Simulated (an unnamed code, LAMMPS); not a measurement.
## K+ triflate in vinylene carbonate and dimethyl carbonate and a fluorinated ether (TTE) at 260 K (149 atoms): a short ab initio trajectory

How do the atoms of K+ triflate in vinylene carbonate and dimethyl carbonate and a fluorinated ether (TTE) at 260 K (149 atoms) move, and what local order do they keep?

Program: the unnamed code. Level of theory: Kohn-Sham DFT, PBE+D3(BJ), PAW (set soft_2), plane waves. Results are calculated unless marked as measured.

Report form: the programs' logs are mostly left out.

### 1. The starting structure

The cell holds 149 atoms: 35 F, 42 C, 28 O, 42 H, 1 S and 1 K. Its edges and angles: a = 12.473 Å, b = 12.473 Å, c = 12.473 Å, α = 90.0°, β = 90.0°, γ = 90.0°. 4 vinylene carbonate, 3 dimethyl carbonate, 4 a fluorinated ether (TTE), 1 K+, 1 triflate placed at random, at 1.48 g/cm³; overlaps pushed apart, then 10 ps at 550 K with Joung-Cheatham ions (J. Phys. Chem. B 112, 9020 (2008)); MMFF94 bonds, angles, torsions, charges and radii (Halgren, J. Comput. Chem. 17, 490 (1996)) in harmonic and 12-6 forms; charges of ions scaled by 0.8. Snapshot after 30 ps at 260 K and fixed volume.

Limits known from the start: The network of contacts between molecules at the start is that of the classical potential that made the cell. The density was typed from a rule of thumb and may lie off the real one at this temperature. Sampling is at Γ alone, for a cell whose shortest periodic width is 12 Å.

### 2. How the cell was made

A classical potential supplies the starting structure, since it reaches far longer times than DFT.

This step: classical MD, Joung-Cheatham ions (J. Phys. Chem. B 112, 9020 (2008)); MMFF94 bonds, angles, torsions, charges and radii (Halgren, J. Comput. Chem. 17, 490 (1996)) in harmonic and 12-6 forms; charges of ions scaled by 0.8 (LAMMPS 22 Jul 2025 - Update 4).

in.lmp

```
# K+ triflate in vinylene carbonate and dimethyl carbonate and a fluorinated ether (TTE)
units real
atom_style full
boundary p p p
bond_style harmonic
angle_style harmonic
dihedral_style opls
improper_style harmonic
special_bonds lj 0 0 0.5 coul 0 0 0.75
read_data data.lmp
neigh_modify delay 0 every 1 check yes one 4000
comm_modify cutoff 12.0
timestep 0.5
thermo_style custom step time temp pe press density
thermo_modify norm yes
# push overlapping molecules apart
pair_style soft 2.6
pair_coeff * * 0.0
variable a equal ramp(1,60)
fix ad all adapt 1 pair soft a * * v_a
velocity all create 550 50659 mom yes dist gaussian
fix lim all nve/limit 0.03
fix lan all langevin 550 550 50 50660 zero yes
thermo 1000
run 3000 post no
unfix ad
pair_style lj/cut/coul/long 9.0
pair_modify mix arithmetic tail yes
pair_coeff 1 1 0.0801 2.5590   # F
pair_coeff 2 2 0.0678 3.3680   # C
pair_coeff 3 3 0.0763 3.0430   # O
pair_coeff 4 4 0.0216 2.5400   # H
pair_coeff 5 5 0.0678 3.4070   # C
pair_coeff 6 6 0.0763 2.9870   # O
# [... 22 lines left out ...]
compute msd all msd com yes
thermo 7500
fix md all nvt temp 260 260 100
run 30000 post no
print "== T260: mean square displacement over the hold $(c_msd[4]:%.2f) A^2"
unfix md
uncompute msd
write_dump all custom T260.dump id type xs ys zs modify sort id
```

The run is started by

```sh
$ lmp -in in.lmp -log none -nocite
```

The input also reads data.lmp (atoms, bonds and types; not printed here).

### 3. Single point at the start

A single point comes first, to see the forces before anything moves.

input.yaml

```yaml
crystal:
  lattice:
    - [12.47344, 0.0, 0.0]
    - [0.0, 12.47344, 0.0]
    - [0.0, 0.0, 12.47344]
  atoms:
    - { symbol: F, position: [0.63353, 0.48392, 0.97685] }
    - { symbol: C, position: [0.58966, 0.57302, 0.93201] }
    - { symbol: F, position: [0.54961, 0.62736, 0.01998] }
    - { symbol: C, position: [0.50244, 0.5332, 0.85933] }
    - { symbol: F, position: [0.42183, 0.48314, 0.91505] }
    - { symbol: F, position: [0.54366, 0.4601, 0.78627] }
    - { symbol: O, position: [0.45503, 0.61837, 0.79725] }
    - { symbol: C, position: [0.36636, 0.57819, 0.73484] }
    - { symbol: C, position: [0.30852, 0.66404, 0.66989] }
    - { symbol: F, position: [0.2068, 0.63269, 0.65398] }
    - { symbol: F, position: [0.35432, 0.6767, 0.56687] }
    - { symbol: C, position: [0.31176, 0.77381, 0.72856] }
    - { symbol: F, position: [0.26576, 0.76406, 0.82778] }
    - { symbol: F, position: [0.25928, 0.85775, 0.68269] }
    - { symbol: H, position: [0.64811, 0.62267, 0.89483] }
    - { symbol: H, position: [0.40428, 0.51999, 0.6804] }
    - { symbol: H, position: [0.31271, 0.53583, 0.78633] }
    - { symbol: H, position: [0.39021, 0.80633, 0.74152] }
    - { symbol: F, position: [0.19161, 0.82704, 0.06394] }
    - { symbol: C, position: [0.27367, 0.9066, 0.06273] }
    - { symbol: F, position: [0.26521, 0.95454, 0.96451] }
    - { symbol: C, position: [0.37934, 0.85757, 0.07668] }
    - { symbol: F, position: [0.39868, 0.77627, 0.00562] }
    - { symbol: F, position: [0.38552, 0.8111, 0.17138] }
    - { symbol: O, position: [0.4643, 0.92806, 0.07629] }
    - { symbol: C, position: [0.56166, 0.87174, 0.08385] }
    - { symbol: C, position: [0.62488, 0.86608, 0.98058] }
    - { symbol: F, position: [0.56525, 0.82869, 0.90102] }
    - { symbol: F, position: [0.69946, 0.78692, 0.99856] }
    - { symbol: C, position: [0.68403, 0.97349, 0.95901] }
    - { symbol: F, position: [0.61212, 0.05504, 0.95378] }
    - { symbol: F, position: [0.73572, 0.97221, 0.85956] }
    [... 111 atom lines left out ...]
    - { symbol: O, position: [0.36098, 0.06858, 0.48738] }
    - { symbol: C, position: [0.41937, 0.87842, 0.42536] }
    - { symbol: F, position: [0.33374, 0.81154, 0.42374] }
    - { symbol: F, position: [0.4935, 0.82524, 0.36813] }
    - { symbol: F, position: [0.45186, 0.87163, 0.52782] }
    - { symbol: K, position: [0.42266, 0.18752, 0.20603] }
kpoints:
  mp_grid: { grid: [1, 1, 1] }
hamiltonian:
  xc: pbe
  dispersion: d3bj
scf:
  occupations: { method: gaussian, width: 0.05 }
output:
  forces: true
  stress: true
```

The run is started by

```sh
$ dft run input.yaml --threads 4 --pin off --max-ram 8192MiB --backend cpu --events-out ev --progress --plain --runs-dir out
```

Run time: 22 s. Hardware: 4 threads of Arm Neoverse V2, shared host; peak memory 2.7 GiB.

The run gave:

| Item | Value |
| --- | --- |
| free energy | -57792.1626 eV |
| free energy per atom | -387.8669 eV/atom |
| SCF cycles | 11 |
| pressure | 1.681 GPa |
| r.m.s. force component | 1.01 eV/Å |
| longest force | 5.393 eV/Å |
| Fermi energy | 2.061 eV |

The r.m.s. force component of 1.0 eV/Å and the pressure of 1.7 GPa set the starting point.

Neighbours are counted within 1.82 Å (C-C), 1.34 Å (C-H), 1.62 Å (C-F), 1.73 Å (C-O), 2.17 Å (C-S), 3.38 Å (O-K), 1.88 Å (O-S).

Length of the force by element and coordination:

```
element  coordination  atoms  mean length of the force (eV/Å)  spread  least   most
      C           all     42                             2.26    1.12  0.300   5.39
      C             3     15                             2.66    1.25  0.858   5.39
      C             4     27                             2.03   0.963  0.300   3.98
      F           all     35                             1.11   0.532  0.252   3.10
      H           all     42                            0.909   0.403  0.237   2.32
      K           all      1                            0.584       0  0.584  0.584
      O           all     28                             1.66   0.615  0.683   3.24
      O             1      4                             1.64   0.779  0.808   2.61
      O             2     24                             1.66   0.583  0.683   3.24
      S           all      1                             2.71       0   2.71   2.71
```

### 4. Dynamics started at 260 K

A Nosé–Hoover thermostat steers the temperature while disturbing the dynamics little. The time step is 0.5 fs, short enough for the stretching of bonds to hydrogen.

Edit input.yaml of step 3 so:

```diff
@@ -17 +17,8 @@
   stress: true
+md:
+  timestep: 0.5
+  n_steps: 150
+  ensemble: nvt_nose_hoover
+  temperature: 260
+  initial_velocities: maxwell_boltzmann
+  seed: 6905
```

The job ended after 30 min (4 threads; peak memory 3 GiB).

The program notes that the SCF threshold is loose for the stress and it switched symmetry off.

Rows from the run:

```
time (fs)  T (K)  potential (meV/atom)  conserved (meV/atom)
      0.0    260                   0.0                  0.00
      5.0    300                  -5.2                  0.01
     10.0    305                  -5.8                  0.01
     15.0    301                  -5.4                  0.02
     20.0    271                  -1.6                  0.03
     25.0    282                  -3.1                  0.02
     30.0    312                  -7.1                  0.03
     35.0    316                  -7.9                  0.02
     40.0    315                  -7.9                  0.02
     45.0    294                  -5.6                  0.01
     50.0    330                 -10.5                 -0.01
     55.0    343                 -12.6                 -0.01
     60.0    330                 -11.3                 -0.01
     65.0    351                 -14.6                 -0.02
     70.0    328                 -12.2                 -0.01
     75.0    337                 -14.0                  0.00
```

Mean square displacement from the first frame to the last: F 0.12 Å², C 0.060 Å², O 0.063 Å², H 0.26 Å², S 0.030 Å², K 0.12 Å².

The mean square displacement by time lag:

```
time lag (fs)   C (Å²)   F (Å²)   H (Å²)   K (Å²)   O (Å²)   S (Å²)
          0.5   1.6e-5   1.2e-5   1.8e-4   8.3e-6   1.2e-5   1.0e-5
          3.5   7.7e-4   5.7e-4  0.00742   4.0e-4   5.6e-4   4.8e-4
          5.0  0.00149  0.00116   0.0132   8.1e-4  0.00112   9.3e-4
          8.0  0.00336  0.00292   0.0244  0.00203  0.00268  0.00213
         11.0  0.00540  0.00538   0.0350  0.00378  0.00462  0.00346
         14.0  0.00727  0.00845   0.0453  0.00602  0.00668  0.00465
         15.5  0.00809   0.0102   0.0486  0.00731  0.00770  0.00513
         19.0  0.00970   0.0146   0.0497   0.0107  0.00999  0.00580
         22.0   0.0110   0.0188   0.0505   0.0141   0.0118  0.00588
         23.5   0.0116   0.0211   0.0532   0.0160   0.0127  0.00580
         26.5   0.0130   0.0257   0.0622   0.0199   0.0145  0.00552
         29.5   0.0146   0.0306   0.0726   0.0242   0.0164  0.00520
         32.5   0.0165   0.0358   0.0855   0.0290   0.0184  0.00487
         34.0   0.0175   0.0385   0.0933   0.0315   0.0195  0.00466
         37.5   0.0201   0.0449    0.110   0.0377   0.0224  0.00394
```

The drift taken off is the plain mean over atoms, not the centre of mass, so with hydrogen in the cell the heavy atoms' values at short lags are too large.

Over the second half of 75 fs the temperature averages 326 K with swings of 17 K r.m.s. The conserved energy stays within 0.086 meV/atom, peak to peak. From first frame to last H has the largest mean square displacement, 0.26 Å² at the end; the farthest move is 1.03 Å. The mean temperature of 326 K lies well off the 260 K of the input, so the thermostat hasn't yet brought the run to equilibrium. The run spans 0.07 ps, too short for its means to be equilibrium values.

### 5. Local order late in the run

The g(r) is a mean over the second half; what follows it is taken at the last frame.

Bonds before and after, by the cutoffs listed below:

```
pair  bonds before  bonds after  mean before (Å)  mean after (Å)  spread before (Å)  spread after (Å)
 C-C            16           16            1.468           1.487              0.095             0.084
 C-H            42           42            1.096           1.095              0.028             0.028
 C-F            35           35            1.363           1.382              0.025             0.030
 C-O            43           43            1.364           1.370              0.068             0.078
 C-S             1            1            1.797           1.919              0.000             0.000
 O-K             6            6            2.783           2.827              0.121             0.118
 O-S             3            3            1.455           1.450              0.008             0.016
```

Density 1.48 g/cm³, 13.02 Å³ an atom.

Mean of 14 frames. Pair distribution functions g(r), in bins of 0.2 Å:

```
r (Å)  total   C-C   C-H   C-F    C-O   C-K   C-S
 1.00   1.39  0.00  8.78  0.00   0.00  0.00  0.00
 1.20   1.41  0.04  6.60  0.21   3.17  0.00  0.00
 1.40   2.85  2.79  0.00  9.62  12.03  0.00  0.00
 1.60   0.34  3.59  0.00  0.00   0.16  0.00  0.00
 1.80   0.47  0.00  0.00  0.00   0.00  0.00  3.46
 2.00   0.64  0.00  0.16  0.00   0.00  0.00  1.77
 2.20   1.52  1.31  1.92  0.69   1.07  0.00  0.00
 2.40   1.15  1.68  0.23  3.06   0.85  0.00  0.00
 2.60   0.91  0.52  0.82  0.11   0.54  0.00  0.00
 2.80   0.97  0.00  0.78  0.71   0.59  0.00  0.00
 3.00   0.71  0.00  0.73  0.83   0.28  0.00  0.00
 3.20   0.85  0.13  1.14  0.93   0.58  0.00  0.00
 3.40   0.86  0.20  0.84  1.25   0.91  0.00  0.00
 3.60   0.82  0.35  0.64  1.27   0.79  0.00  0.00
 3.80   0.97  0.97  0.77  1.22   0.87  1.75  0.62
 4.00   1.02  0.92  1.01  1.08   1.03  2.09  0.96
 4.20   1.04  1.37  1.10  1.27   0.72  1.87  2.99
 4.40   1.10  1.24  1.24  1.09   0.97  1.55  4.42
 4.60   1.06  1.31  0.94  1.12   0.93  2.60  2.75
 4.80   1.08  1.39  1.00  1.13   0.83  1.79  0.57
 5.00   1.07  1.25  1.25  1.08   0.82  1.56  0.22
 5.20   1.19  1.62  1.10  1.12   1.25  1.12  0.00
 5.40   1.08  1.20  1.08  1.14   0.99  1.14  1.39
 5.60   1.02  0.98  0.96  1.02   1.35  0.88  1.04
 5.80   1.01  1.01  0.95  0.95   1.17  0.08  1.20
 6.00   0.99  0.96  1.08  1.13   1.02  1.68  0.66
```

Bonds by pair of elements; cutoffs follow the first minimum of g(r), held within bounds set by covalent radii, and pairs that aren't listed don't count as bonded:

```
pair A-B  cutoff (Å)  bonds  mean length (Å)  spread (Å)  shortest (Å)  B about A  A about B
     C-C        1.85     16             1.49       0.084          1.34      0.762      0.762
     C-H        1.34     42             1.09       0.028          1.05          1          1
     C-F        1.62     35             1.38        0.03          1.33      0.833          1
     C-O        1.73     43             1.37       0.078          1.19       1.02       1.54
     C-S        2.21      1             1.92           0          1.92      0.024          1
     O-K        3.48      6             2.83       0.118          2.61      0.214          6
     O-S        1.93      3             1.45       0.016          1.43      0.107          3
```

How many atoms have how many bonded neighbours:

```
element  mean   1   2   3   4  6
      C  3.64   0   0  15  27  0
      F     1  35   0   0   0  0
      H     1  42   0   0   0  0
      K     6   0   0   0   0  1
      O  1.86   4  24   0   0  0
      S     4   0   0   0   1  0
```

Bond angles, per cent of each kind in bins of 5°:

```
angle (°)  C-C-F  H-C-O  C-C-H  H-C-H  O-C-O
  100–105    7.5    8.8    8.3    4.5    9.5
  105–110   57.5   44.1   16.7   45.5   19.0
  110–115   30.0   26.5   16.7   36.4    4.8
  115–120    5.0   17.6   25.0   13.6    4.8
  120–125    0.0    2.9    0.0    0.0    9.5
  125–130    0.0    0.0    4.2    0.0   52.4
  130–135    0.0    0.0   12.5    0.0    0.0
  135–140    0.0    0.0   16.7    0.0    0.0
```

Bond angles (no mean is given where the spread exceeds 20°):

```
angle  count  mean (°)  spread (°)
C-C-F     40       109         3.1
H-C-O     34       111         5.2
C-C-H     24       119        11.3
H-C-H     22       111         3.7
O-C-O     21       120         9.4
```

Bond length by coordination (bonds to H left out):

```
element  coordination  atoms  mean bond length (Å)
      C             3     15                  1.34
      C             4     27                  1.45
      O             1      4                  1.30
      O             2     24                  1.56
```

Rings of the network by King's shortest-path rule, up to 12 atoms, one path for each pair of neighbours; H, halogens, alkali and alkaline-earth atoms are left out, and the last column divides by all other atoms, bonded or not:

```
ring size (atoms)  rings  per network atom
                5      4             0.056
```

With the cutoffs above, 64 % of C atoms have 4, all F atoms have 1, all H atoms have 1 and all K atoms have 6 bonded neighbours. The C-C-F angle averages 109° with a spread of 3°. All rings counted have 5 atoms.

[end of part 1 of 2]

[Logs are printed without paths, hosts, clocks, repeated set-up lines and the standing remarks that a program may print on its own settings, such as how far it seeks lower states.]

[Hosts, paths, dates, database ids (printed as entryN), source tags and the programs' standing remarks are cut or masked in the printed files.]

[The MMFF94 radii named for the starting cell were scaled by 0.96; in molecules described by MMFF94, hydrogen bound to N, O or S took a small fixed 12-6 site in their place.]
